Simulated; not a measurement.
# ZrAs2 (Pnma): phonons and vibrational spectra

Wanted: vibrations and spectra of ZrAs2 (Pnma); the cell is already relaxed.

Method: DFT PBEsol, scalar-relativistic, plane waves, PAW.

**1. Set-up**

Symmetry: Pnma, No. 62, orthorhombic system. Conventional cell: a = 6.758 Å, b = 3.669 Å, c = 9.002 Å, α = 90.00°, β = 90.00°, γ = 90.00°. Nearest to Zr lie 9 As at 2.75 to 2.95 Å. As has 5 Zr at 2.79 to 2.95 Å and 2 As at 2.88 Å nearest. As has 4 As at 2.57 to 2.88 Å and 4 Zr at 2.75 to 2.86 Å nearest. Farther neighbours are not listed.

**2. Linear response at the zone centre**

The cell comes from relaxations at this level that are not shown. The zone centre is the only wavevector solved here; it holds the modes that light can see, as far as symmetry allows. No field response is asked, since the mesh shows no gap.

input.yaml

```yaml
crystal:
  lattice:
    - [6.7579138863, 0.0, 0.0]
    - [0.0, 3.6691648306, 0.0]
    - [0.0, 0.0, 9.0020919542]
  atoms:
    - { symbol: Zr, position: [0.7712551921, 0.75, 0.8374401569] }
    - { symbol: Zr, position: [0.2287448079, 0.25, 0.1625598431] }
    - { symbol: Zr, position: [0.7287448079, 0.25, 0.3374401569] }
    - { symbol: Zr, position: [0.2712551921, 0.75, 0.6625598431] }
    - { symbol: As, position: [0.9178616472, 0.75, 0.1462004871] }
    - { symbol: As, position: [0.0821383528, 0.25, 0.8537995129] }
    - { symbol: As, position: [0.5821383528, 0.25, 0.6462004871] }
    - { symbol: As, position: [0.4178616472, 0.75, 0.3537995129] }
    - { symbol: As, position: [0.8792494649, 0.75, 0.5424735623] }
    - { symbol: As, position: [0.1207505351, 0.25, 0.4575264377] }
    - { symbol: As, position: [0.6207505351, 0.25, 0.0424735623] }
    - { symbol: As, position: [0.3792494649, 0.75, 0.9575264377] }
kpoints:
  mp_grid: { grid: [4, 8, 4] }
hamiltonian:
  xc: pbesol
scf:
  occupations: { method: methfessel_paxton, width: 0.15 }
output:
  eigenvalues: true
phonons:
  method: dfpt
```

On the command line:

```
$ dft run input.yaml --threads 16 --pin off --max-ram 61440MiB --backend cuda --events-out ev --progress --plain --runs-dir out
```

Numbers of over 12 decimals in the logs are rounded to 6 here.

The program printed:

```text
zone centre: on kpoints.mp_grid the ground state, and the responses unless they are solved on pairs of k-points, stand on 50 of the mesh's 128 k-points, reduced under 2 symmetry operations, with k and −k counted as one. Each operation leaves every solved displacement unchanged or reverses it
Engine: dft, aarch64-unknown-linux-gnu
Pseudopotentials: kind: paw
Pseudopotential: Zr, paw, valence charge 12, recommended cutoff 420 eV (normal), Zr.paw
Pseudopotential: As, paw, valence charge 15, recommended cutoff 420 eV (normal), As.paw
Functional definition: PBEsol
  exchange = pbesol_x
  correlation = pbesol_c
concurrent solve slots: 13 of 16 are kept, ahead of what memory takes: no pass of the eigensolver takes more rounds on 13
device memory: the entry about to start is reckoned to put 14.9 GiB on a device that reports 182.5 GiB free
GPU FFT provider: cuFFT
GPU libraries: cuBLAS 13.8.1, cuFFT 12.4.0, cuSOLVER 12.3.2
GPU matrix products: emulated (plane waves: as basis.precision tells), large ones in fixed point in workspaces of 1.00 GiB
Crystal: 12 atoms, lattice volume = 223.215 Å³
Basis set: ecut = 420 eV, 4357 PW (Γ), exchange–correlation on 96×60×128 points (8 copies of the dense FFT grid, shifted against one another)
Bands: 101, of which v1, the nominal top of the filled ones, is band 84 counted from 1 (83 counted from 0)
Symmetry: 8 space group operations
k-points: 50 of 128 (irreducible under 2 space group operations, time reversal used)
Non-local potential: Zr, projectors of the file, l = 0: 3, l = 1: 2, l = 2: 2, l = 3: 2
Non-local potential: As, projectors of the file, l = 0: 2, l = 1: 2, l = 2: 3, l = 3: 1
PAW form: soft (Blöchl's): semilocal exchange-correlation on the pseudo side does not see the compensation charge
PAW frozen core: Zr, regenerated for the run's functional, and the local potential with it (the file was generated under x = pbe(κ = 0.804, μ = 0.219515), c = pbe(β = 0.066725))
PAW frozen core: As, regenerated for the run's functional, and the local potential with it (the file was generated under x = pbe(κ = 0.804, μ = 0.219515), c = pbe(β = 0.066725))
PAW one-centre angular grid: Zr, 590 points (default); XC on 64 Gauss nodes
PAW one-centre angular grid: As, 590 points (default); XC on 64 Gauss nodes
Initial density: superposition of atomic densities (neutral atoms: chi_scale 0, normalization atom), corrected by the library's trained network
Initial wavefunctions: pseudopotential atomic-orbital guess
GPU buffer pool allocated for 92160 grid points (all kernels)
GPU transforms: local potential and band sums: pruned to the plane-wave sphere, on 45×25×64
Functional: x = pbesol(κ = 0.804, μ = 0.123457), c = pbesol(β = 0.046)
SCF iter   1: F=—  HF=-55029.794230 eV  |F-HF|=—  |Δ(HF+E_count)|=         —  Δρ=4.00e-3  dr2=1.99e-2  ethr=1.77e-3  ⟨swp⟩=5.3  Hψ=17990  notcnv=0
preconditioner: auto → Kerker (q_TF=auto, 2.602 Å⁻¹)  [metal: Δε(μ)=0.014 eV  Ē_g=7.799 eV  σ=0.150 eV  W_gap=0.08  n_scr=64 (ndim 8)  ℏωp=18.6 eV  f_vac=0.000  D(μ)=2.42/eV (n_scr^D=10)]
SCF iter   2: F=—  HF=-55029.793028 eV  |F-HF|=—  |Δ(HF+E_count)|=   1.20e-3  S|Δr|=    0.00e0  Δρ=2.37e-3  dr2=7.98e-3  ethr=1.19e-5  ⟨swp⟩=3.0  Hψ=10006  notcnv=0
SCF iter   3: F=—  HF=-55029.794474 eV  |F-HF|=—  |Δ(HF+E_count)|=   1.45e-3  S|Δr|=    0.00e0  Δρ=4.53e-4  dr2=5.94e-4  ethr=4.75e-6  ⟨swp⟩=2.0  Hψ=5721  notcnv=0
SCF iter   4: F=—  HF=-55029.794477 eV  |F-HF|=—  |Δ(HF+E_count)|=   2.68e-6  S|Δr|=    0.00e0  Δρ=1.41e-4  dr2=6.63e-5  ethr=3.54e-7  ⟨swp⟩=2.1  Hψ=8019  notcnv=0
SCF iter   5: F=—  HF=-55029.794142 eV  |F-HF|=—  |Δ(HF+E_count)|=   3.34e-4  S|Δr|=    0.00e0  Δρ=7.44e-5  dr2=1.43e-5  ethr=3.95e-8  ⟨swp⟩=2.0  Hψ=8590  notcnv=0
SCF iter   6: F=—  HF=-55029.794470 eV  |F-HF|=—  |Δ(HF+E_count)|=   3.28e-4  S|Δr|=    0.00e0  Δρ=1.88e-5  dr2=1.11e-6  ethr=8.54e-9  ⟨swp⟩=2.0  Hψ=8594  notcnv=0
SCF iter   7: F=—  HF=-55029.794470 eV  |F-HF|=—  |Δ(HF+E_count)|=   1.67e-7  S|Δr|=    0.00e0  Δρ=4.96e-6  dr2=7.20e-8  ethr=6.63e-10  ⟨swp⟩=2.0  Hψ=8594  notcnv=0
SCF iter   8: F=—  HF=-55029.794470 eV  |F-HF|=—  |Δ(HF+E_count)|=   3.54e-8  S|Δr|=    0.00e0  Δρ=1.71e-6  dr2=6.67e-9  ethr=4.29e-11  ⟨swp⟩=2.0  Hψ=8596  notcnv=0
SCF iter   9: F=—  HF=-55029.794470 eV  |F-HF|=—  |Δ(HF+E_count)|=   1.02e-8  S|Δr|=    0.00e0  Δρ=4.60e-7  dr2=6.02e-10  ethr=3.97e-12  ⟨swp⟩=2.0  Hψ=8596  notcnv=0
SCF iter  10: F=—  HF=-55029.794470 eV  |F-HF|=—  |Δ(HF+E_count)|=  9.46e-11  S|Δr|=    0.00e0  Δρ=1.07e-7  dr2=5.03e-11  ethr=1.00e-12  ⟨swp⟩=1.1  Hψ=4600  notcnv=0
SCF iter  11: F=-55029.794470 eV  HF=-55029.794470 eV  |F-HF|=0.00e0  |Δ(HF+E_count)|=  2.91e-11  S|Δr|=    0.00e0  Δρ=2.79e-8  dr2=4.70e-12  ethr=1.00e-12  ⟨swp⟩=9.1  Hψ=23449  notcnv=0
SCF 1 converged in 11 iterations: F = -55029.794470 eV  dr2 = 4.70e-12
  greatest PAW one-centre occupation: 0.999 electrons in one spin orbital (limit 2), on the As atom at site 9 (counted from 0), in its partial waves of l = 2
device memory: the entry about to start is reckoned to put 0.1 GiB (of the 0.5 GiB reckoned in all, the device holds 0.4 GiB already) on a device that reports 182.1 GiB free
concurrent solve slots: 15 of 16 are kept, ahead of what memory takes: no pass of the eigensolver takes more rounds on 15
device memory: the entry about to start is reckoned to put 11.9 GiB on a device that reports 182.1 GiB free
NSCF: frozen V_eff on 45 k-points
concurrent solve slots: 15 of 16 are kept, ahead of what memory takes: no pass of the eigensolver takes more rounds on 15
device memory: the entry about to start is reckoned to put 11.9 GiB on a device that reports 182.1 GiB free
NSCF: frozen V_eff on 45 k-points
device memory: the entry about to start is reckoned to put 21.6 GiB (of the 22.0 GiB reckoned in all, the device holds 0.4 GiB already) on a device that reports 181.7 GiB free
DFPT response loops at q = (0, 0, 0) (fractional): preconditioner auto → Kerker (q_TF=auto, 2.602 Å⁻¹) (partly filled bands, converged f_vac=0.000); β = 1.00, the filter's whole step (`scf.mixing.beta` (0.50) is not read by the response loops under this deck's `scf.mixing.preconditioner`; to damp them name `kerker` or `kerker_dos`, under which they read `scf.mixing.beta`, and type it under 1.00, their step now; both keys bind the ground state too); Anderson in place of MSR1; while a model of the screening serves, it and β = 1 on shorter waves in the place of filter and β
SCF converged after 11 iterations
Stability not checked: this state was not tested for a lower state beside it, because cold or Methfessel-Paxton smearing, or corrected tetrahedra, fill the levels in a way that the test cannot read (fill_not_monotonic; see scf.lower_state_search)
Free energy (F): -55029.794470 eV
Harris-Foulkes:  -55029.794470 eV  (|F-HF|=0.00e0)
Internal energy: -55029.793298 eV  (E = F + TS)
E sigma→0 (E₀):  -55029.794177 eV
Entropy (-TS):   -0.001172 eV (-0.098 meV/atom)
Fermi energy:    14.547509 eV
Step filling:    the computed levels leave a gap of 0.0230 eV = 0.2 smearing widths at the electron count; against every level under it full and every level over it empty, smearing changes F+E_penalty+E_count by +0.562 meV and its σ→0 estimate by +0.855 meV
--- Per-component energies (eV) ---
  E_band       = -1768.905383
  E_kinetic    = 2173.760393
  E_local      = -14178.649494  (includes V_loc(G=0)·N_el)
  E_nonlocal   = -5020.347620
  E_hartree    = 7574.009760
  E_xc         = -1283.558173
  E_vxc        = -1411.695308  (∫ρ·V_xc dr)
  E_paw        = -25945.776933  (= ΣΔE_a)
  E_vpaw       = 1520.006960  (= ΣTr[D̂ρ^β])
  E_aug_tail   = 0.000153  (compensation charges beyond the density's cutoff)
  E_ewald      = -18357.625695
  E_core_change = 8.394311  (= ΣΔE_core)
  E_smearing   = -0.001172  (= −TS)
  E_closure    = 0.000000  (closes the sum)
  Σ components = -55029.794470   (vs F -55029.794470, Δ=0.00e0)
--- Band table (eV; the first three rows and the last of 50) ---
  k-point 0: bands = [... 80 lower, 13.0253, 13.6243, 14.0414, 14.2188, 14.5595, 15.1619, 15.2711, 15.4571, ... 13 higher]
  k-point 1: bands = [... 80 lower, 13.2444, 13.3821, 14.0679, 14.2414, 14.7771, 15.1976, 15.2996, 15.5168, ... 13 higher]
  k-point 2: bands = [... 80 lower, 13.0735, 13.0735, 14.3935, 14.3935, 14.7577, 14.7577, 15.6277, 15.6277, ... 13 higher]
  k-point 49: bands = [... 80 lower, 12.6128, 12.6128, 12.6128, 12.6128, 16.3560, 16.3560, 16.3560, 16.3560, ... 13 higher]
--- Phonons (Γ-DFPT): 9 representative perturbations + reference (Σ response iterations 45) ---
  ASR residual: 6.585e-5 → 0.000e0 eV/Å²; symmetrization residual: 4.237e-10 eV/Å²
  ASR residual per site (eV/Å²): 8.61e-6 8.61e-6 8.61e-6 8.61e-6 6.58e-5 6.58e-5 6.58e-5 6.58e-5 1.49e-5 1.49e-5 1.49e-5 1.49e-5
  Γ frequencies (cm⁻¹): 0.00 0.00 0.00 85.60 86.64 91.05 100.67 125.20 126.39 137.96 138.04 138.90 144.41 144.62 150.65 161.39 165.23 171.34 174.10 178.47 180.05 186.26 186.28 195.89 199.56 203.04 205.85 207.21 209.50 220.02 221.55 221.57 230.37 239.20 264.12 271.17
  non-analytic LO–TO correction: not included (Born effective charges unavailable; polar crystals: no LO–TO splitting at Γ)
```

It took 14 s on 1 × NVIDIA GB200 with 16 threads of Arm Neoverse V2, shared host; peak memory 7.3 GiB.

Numbers from this step:

```yaml
volume_per_atom: 18.60 Å³
gap_on_the_k_mesh: 0 eV
sum_rule_residual_before_enforcement: 6.58e-5 eV/Å²
point_group: mmm
highest_optical_mode_at_the_zone_centre_no_lo_to_term: 271.2 cm⁻¹
lowest_optical_zone_centre_mode: 85.6 cm⁻¹
```

Patterns of degenerate modes are one choice out of their space. The modes at Γ (shares of kinetic energy by element, %); the lowest 24 and highest 6 of 36:

```tsv
mode	frequency (cm⁻¹)	symmetry	Zr %	As %
1	0.0	acoustic	38	62
2	0.0	acoustic	38	62
3	0.0	acoustic	38	62
4	85.6	Au	22	78
5	86.6	Ag	44	56
6	91.0	B1g	52	48
7	100.7	B1u	21	79
8	125.2	B3u	28	72
9	126.4	Ag	39	61
10	138.0	not assigned	6	94
11	138.0	not assigned	68	32
12	138.9	B2g	9	91
13	144.4	B3u	1	99
14	144.6	Au	1	99
15	150.7	B1u	16	84
16	161.4	B3g	7	93
17	165.2	Ag	20	80
18	171.3	B1g	2	98
19	174.1	B2g	66	34
20	178.5	Au	77	23
21	180.1	B2g	14	86
22	186.3	not assigned	2	98
23	186.3	not assigned	12	88
24	195.9	Ag	23	77
31	221.6	not assigned	37	63
32	221.6	not assigned	71	29
33	230.4	B3u	69	31
34	239.2	B2g	9	91
35	264.1	B1u	59	41
36	271.2	Ag	37	63
```

Displacements in mode 4 (85.6 cm⁻¹), the largest set to 1:
```
Zr1  0.00  0.48  0.00
Zr2  0.00  0.48  0.00
Zr3  0.00 -0.48  0.00
Zr4  0.00 -0.48  0.00
As5  0.00 -0.03  0.00
As6  0.00 -0.03  0.00
As7  0.00  0.03  0.00
As8  0.00  0.03  0.00
As9  0.00 -1.00  0.00
As10 0.00 -1.00  0.00
As11 0.00  1.00  0.00
As12 0.00  1.00  0.00
```

Displacements in mode 30 (220.0 cm⁻¹), the largest set to 1:
```
Zr1  0.00 -1.00  0.00
Zr2  0.00  1.00  0.00
Zr3  0.00  1.00  0.00
Zr4  0.00 -1.00  0.00
As5  0.00 -0.93  0.00
As6  0.00  0.93  0.00
As7  0.00  0.93  0.00
As8  0.00 -0.93  0.00
As9  0.00 -0.73  0.00
As10 0.00  0.73  0.00
As11 0.00  0.73  0.00
As12 0.00 -0.73  0.00
```

Before it was imposed, the acoustic sum rule was missed by 6.6e-5 eV/Å². Small misses are needed for a sound result but don't prove that mesh and cutoff are converged. The lowest optical mode is real, 85.6 cm⁻¹.

**3. Another isotope**

An isotope changes the mass and not the force constants, so no new electronic calculation is needed; the shifts show which modes move this element.

The same force constants with the mass of Zr changed from 91.222 to 95.908 u (phonopy, no LO-TO term). Both lists are sorted by frequency; levels can cross, so a row need not hold one and the same mode. Modes under 3 cm⁻¹ are left out. Isotope shifts, by row:

```tsv
q	rank	natural mass (cm⁻¹)	changed mass (cm⁻¹)
0 0 0	4	85.6	85.11
0 0 0	5	86.64	85.67
0 0 0	6	91.05	89.86
0 0 0	7	100.7	100.1
0 0 0	8	125.2	124.3
0 0 0	9	126.4	125.1
0 0 0	10	138	135.7
0 0 0	11	138	137.8
0 0 0	12	138.9	138.6
0 0 0	13	144.4	144.4
0 0 0	14	144.6	144.6
0 0 0	15	150.7	150
0 0 0	16	161.4	161.1
0 0 0	17	165.2	164.4
0 0 0	18	171.3	171.1
0 0 0	19	174.1	171.3
0 0 0	20	178.5	175.1
0 0 0	21	180.1	179.4
0 0 0	22	186.3	185.7
0 0 0	23	186.3	186.2
0 0 0	24	195.9	194.8
0 0 0	25	199.6	198
0 0 0	26	203	201.8
0 0 0	27	205.8	202.6
0 0 0	28	207.2	204.3
0 0 0	29	209.5	206.8
0 0 0	30	220	217.5
0 0 0	31	221.6	217.8
0 0 0	32	221.6	219.6
0 0 0	33	230.4	226.5
0 0 0	34	239.2	238.7
0 0 0	35	264.1	260.3
0 0 0	36	271.2	268.8
```

A mode of this element alone would shift by -2.47 %. The highest zone-centre frequency without the field goes from 271.2 to 268.8 cm⁻¹ (-0.9 %). The product of the frequency ratios over all optical modes at Γ is 0.762; the product rule, (m/m′)^(3k/2) (M′/M)^(3/2) with k = 4 such atoms and M the mass of the cell, gives 0.762.

**4. Summary of results**

```
space group (within 0.01 Å)                             : Pnma
volume per atom                                         : 18.6 Å³
electronic character                                    : no gap on this mesh
highest optical mode at the zone centre (no LO-TO term) : 271 cm⁻¹
lowest optical zone-centre mode                         : 85.6 cm⁻¹
imaginary modes at Γ (the only wavevector solved)       : none
```

In words: The structure is stable against zone-centre distortions, since no mode there is imaginary; other wavevectors were not solved, so zone-boundary instabilities are untested. The optical modes at Γ span 86 to 271 cm⁻¹. No dispersion was computed. With no gap, or one that is small against the smearing, the frequencies hang on the k mesh and the smearing, most of all near Kohn anomalies. These are harmonic frequencies at zero temperature: anharmonic shifts, linewidths and thermal expansion are left out.

[Logs are printed without paths, hosts, clocks, repeated set-up lines and the standing remarks that a program may print on its own settings, such as how far it seeks lower states.]

[Hosts, paths, dates, database ids (printed as entryN), source tags and the programs' standing remarks are cut or masked in the printed files.]
